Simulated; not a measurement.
# Optical response of a layer of GeSe2 (model structure)

Wanted: the polarisability per area and the absorbance of a GeSe2 (model structure) sheet. The structure is a model built here, which may or may not match a known phase.

Program: an electronic-structure code. Level of theory: DFT, PBE, plane-wave PAW, default files, scalar-relativistic, independent-particle optical response without local fields. Results are calculated unless marked as measured.

**1. The structure**

The cell holds 3 atoms: 2 Se and 1 Ge. Cell: a = 3.773 Å, b = 3.773 Å, c = 29.880 Å, α = 90.0°, β = 90.0°, γ = 90.0°. All S replaced by Se in a single layer of GeS2. Vacuum lies along c. The height across the vacuum is the one that the program set for its solve, not the one typed.

**2. Relaxation**

The structure was built or cut out here, so it is relaxed before any spectrum is computed.

This step: DFT, PBE, plane-wave PAW, default files, scalar-relativistic, relaxation.

File input.yaml:

```yaml
crystal:
  lattice:
    - [3.77267815, 0.0, 0.0]
    - [0.0, 3.77267815, 0.0]
    - [0.0, 0.0, 18.80997154]
  atoms:
    - { symbol: Se, position: [0.0, 0.0, 0.58080497] }
    - { symbol: Se, position: [0.5, 0.5, 0.41919503] }
    - { symbol: Ge, position: [0.0, 0.5, 0.5] }
  periodic: [true, true, false]
kpoints:
  mp_grid: { grid: [7, 7, 1] }
scf:
  occupations: { method: fermi_dirac, width: 0.05 }
hamiltonian:
  xc: pbe
  pseudopotentials: { kind: paw }
output:
  forces: true
  stress: true
relax:
  f_tol: 0.02
  max_steps: 50
  cell: {}
```

Command:

```
dft run input.yaml --threads 4 --pin off --max-ram 8192MiB --backend cpu --events-out ev --progress --plain --runs-dir out
```

Numbers of over 12 decimals in the logs are rounded to 6 here.

What it wrote:

```text
Warning: crystal.periodic: the lattice vector that does not repeat stood 0.000° off the slab's normal, 18.810 Å along it as the deck builds it. The run solves the slab on a vector along the normal, 29.880 Å long, with every atom where it was (on the deck's vector they left 15.77 Å outside them, and the widest stretch free of ions among them is 1.52 Å). A fractional position that the run reports is one of the run's ce [...]
crystal.periodic: the lattice vector that does not repeat stood 0.000° off the slab's normal, 18.810 Å along it as the deck builds it. The run solves the slab on a vector along the normal, 29.880 Å long, with every atom where it was (on the deck's vector they left 15.77 Å outside them, and the widest stretch free of ions among them is 1.52 Å). A fractional position that the run reports is one of the run's cell, which [...]
Engine: dft, x86_64-unknown-linux-gnu
Pseudopotentials: kind: paw
Pseudopotential: Se, paw, valence charge 16, recommended cutoff 420 eV (normal), Se.paw
Pseudopotential: Ge, paw, valence charge 14, recommended cutoff 420 eV (normal), Ge.paw
Functional definition: PBE
  parameter kappa = 0.804
  parameter beta = 0.066725
  exchange = pbe_x(kappa = kappa, mu = beta*pi^2/3)
  correlation = pbe_c(beta = beta)
Crystal: 3 atoms, lattice volume = 425.282 Å³
Basis set: ecut = 420 eV, 8251 PW (Γ), exchange–correlation on 54×54×400 points (8 copies of the dense FFT grid, shifted against one another)
Bands: 28, of which v1, the nominal top of the filled ones, is band 23 counted from 1 (22 counted from 0)
Symmetry: 8 space group operations
Space group: P-4m2 (ITA 115), of the structure as read, at distance tolerance 7.5e-5 Å
k-points: 10 of 49
Non-local potential: Se, projectors of the file, l = 0: 2, l = 1: 2, l = 2: 3, l = 3: 1
Non-local potential: Ge, projectors of the file, l = 0: 2, l = 1: 2, l = 2: 3, l = 3: 1
PAW form: soft (Blöchl's): semilocal exchange-correlation on the pseudo side does not see the compensation charge
PAW one-centre angular grid: Se, 590 points (default); XC on 64 Gauss nodes
PAW one-centre angular grid: Ge, 590 points (default); XC on 64 Gauss nodes
Initial density: superposition of atomic densities (neutral atoms: chi_scale 0, normalization atom), corrected by the library's trained network
Initial wavefunctions: pseudopotential atomic-orbital guess
Functional: x = pbe(κ = 0.804, μ = 0.219515), c = pbe(β = 0.066725)
SCF iter   1: F=—  HF=-15233.748462 eV  |F-HF|=—  |Δ(HF+E_count)|=         —  Δρ=7.35e-4  dr2=4.86e-3  ethr=1.77e-3  ⟨swp⟩=10.2  Hψ=1536  notcnv=0
preconditioner: auto → Resta (q_TF=auto, 1.883 Å⁻¹)  ε∞=1.6  [insulator: Δε(μ)=0.560 eV  Ē_g=9.695 eV  σ=0.050 eV  W_gap=0.99  n_scr=52 (ndim 8)  ℏωp=7.2 eV  f_vac=0.782  D(μ)=0.01/eV (n_scr^D=0)  ε∞_Penn≈1.6  vacuum switching on, ρ_ref=6.8e-3 e/Å³]
SCF iter   2: F=—  HF=-15233.746059 eV  |F-HF|=—  |Δ(HF+E_count)|=   2.40e-3  Δρ=3.25e-4  dr2=1.05e-3  ethr=1.06e-5  ⟨swp⟩=3.1  Hψ=599  notcnv=0  defer=1
SCF iter   3: F=—  HF=-15233.746275 eV  |F-HF|=—  |Δ(HF+E_count)|=   2.16e-4  Δρ=1.91e-4  dr2=1.12e-4  ethr=2.28e-6  ⟨swp⟩=2.0  Hψ=452  notcnv=0  defer=1
SCF iter   4: F=—  HF=-15233.746184 eV  |F-HF|=—  |Δ(HF+E_count)|=   9.14e-5  Δρ=5.30e-5  dr2=1.59e-5  ethr=2.44e-7  ⟨swp⟩=2.6  Hψ=415  notcnv=0  defer=1
SCF iter   5: F=—  HF=-15233.746096 eV  |F-HF|=—  |Δ(HF+E_count)|=   8.80e-5  Δρ=2.86e-5  dr2=1.06e-5  ethr=3.45e-8  ⟨swp⟩=2.2  Hψ=513  notcnv=0  defer=1
SCF iter   6: F=—  HF=-15233.746094 eV  |F-HF|=—  |Δ(HF+E_count)|=   1.94e-6  Δρ=8.71e-6  dr2=2.74e-7  ethr=2.29e-8  ⟨swp⟩=3.0  Hψ=466  notcnv=0  defer=1
SCF iter   7: F=-15233.746095 eV  HF=-15233.746095 eV  |F-HF|=2.66e-8  |Δ(HF+E_count)|=   1.59e-6  Δρ=1.11e-6  dr2=4.67e-9  ethr=2.17e-10  ⟨swp⟩=6.3  Hψ=1088  notcnv=0
SCF 1 converged in 7 iterations: F = -15233.746095 eV  dr2 = 4.67e-9
  greatest PAW one-centre occupation: 1.000 electrons in one spin orbital (limit 2), on the Se atom at site 1 (counted from 0), in its partial waves of l = 2
relax step   1: F+E_penalty+E_count = -15233.74609548 eV  Δ(F+E_penalty+E_count) = +0.000e0 eV  max|allowed force component| = 1.661e-2 eV/Å  Δτ_max = 0.0000 Å  P = -0.860 N/m  Ω = 425.282 Å³  fix = [c, alpha, beta]  reactions: c +0.000 N/m  (7 SCF iters, dr2 threshold 1.00e-7 eV, accepted)
Crystal: 3 atoms, lattice volume = 416.319 Å³
Basis set: ecut = 420 eV, 8123 PW (Γ), exchange–correlation on 54×54×400 points (8 copies of the dense FFT grid, shifted against one another)
Initial density: handed on by an earlier stage of this run
Initial wavefunctions: those handed on with the density
iter 1 solved again at ethr=1.91e-6 eV; its pass at ethr=3.10e-3 eV (dr2=8.79e-4 eV) is discarded
SCF iter   1: F=—  HF=-15233.756116 eV  |F-HF|=—  |Δ(HF+E_count)|=         —  Δρ=4.92e-4  dr2=9.07e-4  ethr=1.91e-6  ⟨swp⟩=2.9  Hψ=1758  notcnv=0
preconditioner: auto → Resta (q_TF=auto, 1.890 Å⁻¹)  ε∞=1.6  [insulator: Δε(μ)=0.563 eV  Ē_g=9.725 eV  σ=0.050 eV  W_gap=0.99  n_scr=52 (ndim 8)  ℏωp=7.3 eV  f_vac=0.780  D(μ)=0.01/eV (n_scr^D=0)  ε∞_Penn≈1.6  vacuum switching on, ρ_ref=6.9e-3 e/Å³]
SCF iter   2: F=—  HF=-15233.755961 eV  |F-HF|=—  |Δ(HF+E_count)|=   1.55e-4  Δρ=2.49e-4  dr2=2.02e-4  ethr=1.91e-6  ⟨swp⟩=2.0  Hψ=318  notcnv=0
SCF iter   3: F=—  HF=-15233.755869 eV  |F-HF|=—  |Δ(HF+E_count)|=   9.19e-5  Δρ=5.27e-5  dr2=4.23e-5  ethr=4.39e-7  ⟨swp⟩=2.0  Hψ=374  notcnv=0
SCF iter   4: F=—  HF=-15233.755860 eV  |F-HF|=—  |Δ(HF+E_count)|=   9.17e-6  Δρ=1.89e-5  dr2=2.30e-6  ethr=9.19e-8  ⟨swp⟩=3.3  Hψ=449  notcnv=0
SCF iter   5: F=-15233.755860 eV  HF=-15233.755860 eV  |F-HF|=1.39e-7  |Δ(HF+E_count)|=   5.17e-7  Δρ=5.21e-6  dr2=1.04e-7  ethr=6.52e-10  ⟨swp⟩=4.7  Hψ=1268  notcnv=0
SCF 2 converged in 5 iterations: F = -15233.755860 eV  dr2 = 1.04e-7
relax step   2: F+E_penalty+E_count = -15233.75586025 eV  Δ(F+E_penalty+E_count) = -9.765e-3 eV  max|allowed force component| = 1.029e-1 eV/Å  Δτ_max = 0.0171 Å  P = -0.372 N/m  Ω = 416.319 Å³  energy of the carried Pulay correction = +1.679e-4 eV  fix = [c, alpha, beta]  reactions: c -0.000 N/m  (5 SCF iters, dr2 threshold 3.00e-7 eV, accepted)
Crystal: 3 atoms, lattice volume = 404.410 Å³
Basis set: ecut = 420 eV, 7931 PW (Γ), exchange–correlation on 54×54×400 points (8 copies of the dense FFT grid, shifted against one another)
iter 1 solved again at ethr=1.43e-5 eV; its pass at ethr=3.10e-3 eV (dr2=6.58e-3 eV) is discarded
SCF iter   1: F=—  HF=-15233.714824 eV  |F-HF|=—  |Δ(HF+E_count)|=         —  Δρ=1.25e-3  dr2=6.49e-3  ethr=1.43e-5  ⟨swp⟩=2.0  Hψ=1634  notcnv=0
preconditioner: auto → Resta (q_TF=auto, 1.899 Å⁻¹)  ε∞=1.5  [insulator: Δε(μ)=0.698 eV  Ē_g=10.032 eV  σ=0.050 eV  W_gap=1.00  n_scr=46 (ndim 8)  ℏωp=7.4 eV  f_vac=0.783  D(μ)=0.00/eV (n_scr^D=0)  ε∞_Penn≈1.5  vacuum switching on, ρ_ref=7.3e-3 e/Å³]
SCF iter   2: F=—  HF=-15233.713917 eV  |F-HF|=—  |Δ(HF+E_count)|=   9.07e-4  Δρ=5.62e-4  dr2=9.02e-4  ethr=1.41e-5  ⟨swp⟩=2.0  Hψ=350  notcnv=0
SCF iter   3: F=—  HF=-15233.714057 eV  |F-HF|=—  |Δ(HF+E_count)|=   1.40e-4  Δρ=2.10e-4  dr2=2.24e-4  ethr=1.96e-6  ⟨swp⟩=3.5  Hψ=482  notcnv=0
SCF iter   4: F=—  HF=-15233.713944 eV  |F-HF|=—  |Δ(HF+E_count)|=   1.13e-4  Δρ=5.17e-5  dr2=1.49e-5  ethr=4.87e-7  ⟨swp⟩=2.7  Hψ=425  notcnv=0
SCF iter   5: F=—  HF=-15233.713947 eV  |F-HF|=—  |Δ(HF+E_count)|=   2.85e-6  Δρ=1.93e-5  dr2=1.10e-6  ethr=3.24e-8  ⟨swp⟩=3.3  Hψ=604  notcnv=0
SCF iter   6: F=-15233.713948 eV  HF=-15233.713948 eV  |F-HF|=1.35e-7  |Δ(HF+E_count)|=   1.48e-6  Δρ=3.17e-6  dr2=3.34e-8  ethr=6.52e-10  ⟨swp⟩=6.1  Hψ=1051  notcnv=0
SCF 3 converged in 6 iterations: F = -15233.713948 eV  dr2 = 3.34e-8
  greatest PAW one-centre occupation: 1.000 electrons in one spin orbital (limit 2), on the Se atom at site 0 (counted from 0), in its partial waves of l = 2
relax step   3: F+E_penalty+E_count = -15233.71394828 eV  Δ(F+E_penalty+E_count) = +4.191e-2 eV  max|allowed force component| = 7.045e-1 eV/Å  Δτ_max = 0.0526 Å  P = +1.412 N/m  Ω = 404.410 Å³  energy of the carried Pulay correction = +3.966e-4 eV  fix = [c, alpha, beta]  (6 SCF iters, dr2 threshold 3.00e-7 eV, rejected (line search))
[...]
relax step   4: F+E_penalty+E_count = -15233.75793542 eV  Δ(F+E_penalty+E_count) = -2.075e-3 eV  max|allowed force component| = 1.223e-2 eV/Å  Δτ_max = 0.0041 Å  P = -0.025 N/m  Ω = 412.655 Å³  energy of the carried Pulay correction = +2.376e-4 eV  fix = [c, alpha, beta]  reactions: c -0.000 N/m  (9 SCF iters, accepted)
Basis set: ecut = 420 eV, 8059 PW (Γ), exchange–correlation on 50×50×400 points (8 copies of the dense FFT grid, shifted against one another)
Initial wavefunctions: pseudopotential atomic-orbital guess (no wavefunctions were taken with the density)
iter 1 solved again at ethr=6.83e-7 eV; its pass at ethr=3.10e-3 eV (dr2=3.14e-4 eV) is discarded
SCF iter   1: F=—  HF=-15233.757794 eV  |F-HF|=—  |Δ(HF+E_count)|=         —  Δρ=7.39e-6  dr2=5.18e-8  ethr=6.83e-7  ⟨swp⟩=4.2  Hψ=2328  notcnv=0
eigensolver tolerance schedule: the retry pair's looser diagonalisation over-reported the residual by 6072.15 of it (diagonalisation noise at an unbounded share of the residual, at the tolerance the schedule requests for it); recorded, not acted on — ethr = c·dr2/N_el stays at c = 1.0e-1
preconditioner: auto → Resta (q_TF=auto, 1.893 Å⁻¹)  ε∞=1.6  [insulator: Δε(μ)=0.588 eV  Ē_g=9.768 eV  σ=0.050 eV  W_gap=0.99  n_scr=54 (ndim 8)  ℏωp=7.3 eV  f_vac=0.781  D(μ)=0.01/eV (n_scr^D=0)  ε∞_Penn≈1.6  vacuum switching on, ρ_ref=6.9e-3 e/Å³]
SCF iter   2: F=—  HF=-15233.757695 eV  |F-HF|=—  |Δ(HF+E_count)|=   9.93e-5  Δρ=4.55e-6  dr2=3.02e-8  ethr=1.13e-10  ⟨swp⟩=4.7  Hψ=742  notcnv=0
SCF iter   3: F=—  HF=-15233.757695 eV  |F-HF|=—  |Δ(HF+E_count)|=   3.60e-8  Δρ=1.24e-6  dr2=2.96e-9  ethr=6.56e-11  ⟨swp⟩=2.0  Hψ=358  notcnv=0
SCF iter   4: F=—  HF=-15233.757695 eV  |F-HF|=—  |Δ(HF+E_count)|=   2.85e-9  Δρ=2.40e-7  dr2=4.72e-10  ethr=6.43e-12  ⟨swp⟩=3.4  Hψ=529  notcnv=0
SCF iter   5: F=—  HF=-15233.757695 eV  |F-HF|=—  |Δ(HF+E_count)|=  6.18e-11  Δρ=1.04e-7  dr2=4.81e-11  ethr=1.03e-12  ⟨swp⟩=2.8  Hψ=413  notcnv=0
SCF iter   6: F=-15233.757695 eV  HF=-15233.757695 eV  |F-HF|=9.09e-12  |Δ(HF+E_count)|=  1.64e-11  Δρ=3.43e-8  dr2=2.02e-12  ethr=1.00e-12  ⟨swp⟩=8.0  Hψ=1324  notcnv=0
SCF 5 converged in 6 iterations: F = -15233.757695 eV  dr2 = 2.02e-12
relax step   5: F+E_penalty+E_count = -15233.75769518 eV  Δ(F+E_penalty+E_count) = +2.402e-4 eV  max|allowed force component| = 1.216e-2 eV/Å  Δτ_max = 0.0000 Å  P = -0.025 N/m  Ω = 412.655 Å³  fix = [c, alpha, beta]  reactions: c -0.000 N/m  stress off target by 2.48e-2 N/m on what of the cell is left free  SCF on the basis re-selected at this cell (its energy is not comparable with the rows above)  (6 SCF iters)
basis re-selected at this cell: Δ(F+E_penalty+E_count) = +2.402e-4 eV, ΔP = +0.000 N/m vs the last step (what re-selecting the basis moved, of the pressure what is left beyond the Pulay correction that the steps carried, after the strain that the cell walked since its last selection, with what the two solves' SCF thresholds leave and, on support functions, any second-order correction that the steps lacked; it is no measure of the basis error at this ecutwfc). The dense FFT grid was sized anew with the basis: this SCF ran on 25×25×200 points, the steps before it on 27×27×200, so part of this shift can come from that change (see relax.cell in the input reference). [rest of the remark cut]
SCF converged after 6 iterations
Free energy (F): -15233.757695 eV
Harris-Foulkes:  -15233.757695 eV  (|F-HF|=9.09e-12)
Internal energy: -15233.757527 eV  (E = F + TS)
E sigma→0 (E₀):  -15233.757611 eV
Entropy (-TS):   -0.000168 eV (-0.056 meV/atom)
Fermi energy:    -4.628635 eV
--- Per-component energies (eV) ---
  E_band       = -1525.693405
  E_kinetic    = 345.968324
  E_local      = -89716.400449  (includes V_loc(G=0)·N_el)
  E_nonlocal   = -771.731750
  E_hartree    = 44376.037443
  E_xc         = -282.321617
  E_vxc        = -258.653778  (∫ρ·V_xc dr)
  E_paw        = -5843.638462  (= ΣΔE_a)
  E_vpaw       = 123.050268  (= ΣTr[D̂ρ^β])
  E_aug_tail   = -0.000870  (compensation charges beyond the density's cutoff)
  E_ewald      = 36658.329853
  E_smearing   = -0.000168  (= −TS)
  E_closure    = 0.000000  (closes the sum)
  Σ components = -15233.757695   (vs F -15233.757695, Δ=0.00e0)
--- Forces (eV/Å), atoms counted from 1 ---
  atom   1  Se    -0.00000000     0.00000000    -0.01215968
  atom   2  Se    -0.00000000     0.00000000     0.01215968
  atom   3  Ge    -0.00000000     0.00000000     0.00000000
  max |Σ_I F_I| component: 9.77e-17 eV/Å
--- 2D stress c σ (N/m, compression-positive) ---
       -0.024799      -0.000000       0.000000
       -0.000000      -0.024799       0.000000
        0.000000       0.000000      -0.000000
  P = ½ c Tr σ = -0.0248 N/m
--- Relaxed structure (4 steps of the walk, 3 accepted, 1 SCFs on fresh bases) ---
  F+E_penalty+E_count = -15233.75769518 eV   max|allowed force component| = 1.216e-2 eV/Å   (the final SCF, on the basis selected at the relaxed cell)
  cell:  # Å, volume = 412.6551 Å³
    - [3.716251, 0, 0]
    - [0, 3.716251, 0.0]
    - [0, 0.0, 29.879757]
  atoms:
    - { symbol: Se, position: [0, 0, 0.366066] }
    - { symbol: Se, position: [0.5, 0.5, 0.263456] }
    - { symbol: Ge, position: [0, 0.5, 0.314761] }
```

Run time: 4.3 s. Hardware: 4 threads of AMD EPYC 9R45, shared host; peak memory 0.75 GiB.

With the open boundary the program solves in a cell lengthened to 29.9 Å along the normal; volumes below are of that cell.

The steps of the relaxation:

```tsv
step	energy less that of the first step (eV)	largest force component (eV/Å)	volume (Å³)
1	0.0000	0.0166	425.28
2	-0.0098	0.1029	416.32
3	0.0321	0.7045	404.41
4	-0.0118	0.0122	412.66
5*	-0.0116	0.0122	412.66
```

Relaxation steps marked * repeat the geometry before them on a plane-wave basis chosen anew for their cell, so energy and pressure can jump there. Relaxation step 3 was tried and not accepted.

Forces are held to the 8 operations that the run works with; a distortion that breaks them can't arise in this run.

```tsv
cell as run	before	after	change
a (Å)	3.773	3.716	-1.5 %
b (Å)	3.773	3.716	-1.5 %
```

The atoms that moved most (Å, along periodic axes as changes of fractional coordinates times the final cell, across vacuum about the mean position):

```tsv
atom	dx	dy	dz	length
Se2	0.000	0.000	-0.013	0.013
Se1	0.000	0.000	0.013	0.013
```

Final coordinates:

```xyz
3
Lattice="3.7163 0.0000 0.0000 0.0000 3.7163 0.0000 0.0000 0.0000 29.8798" Properties=species:S:1:pos:R:3
Se    0.0000    0.0000   10.9380
Se    1.8581    1.8581    7.8720
Ge    0.0000    1.8581    9.4050
```

The relaxation ends with a largest force component of 0.012 eV/Å.

(Continued in part 2 of 2.)

[Logs are printed without paths, hosts, clocks, repeated set-up lines and the standing remarks that a program may print on its own settings, such as how far it seeks lower states.]

[Hosts, paths, dates, database ids (printed as entryN), source tags and the programs' standing remarks are cut or masked in the printed files.]
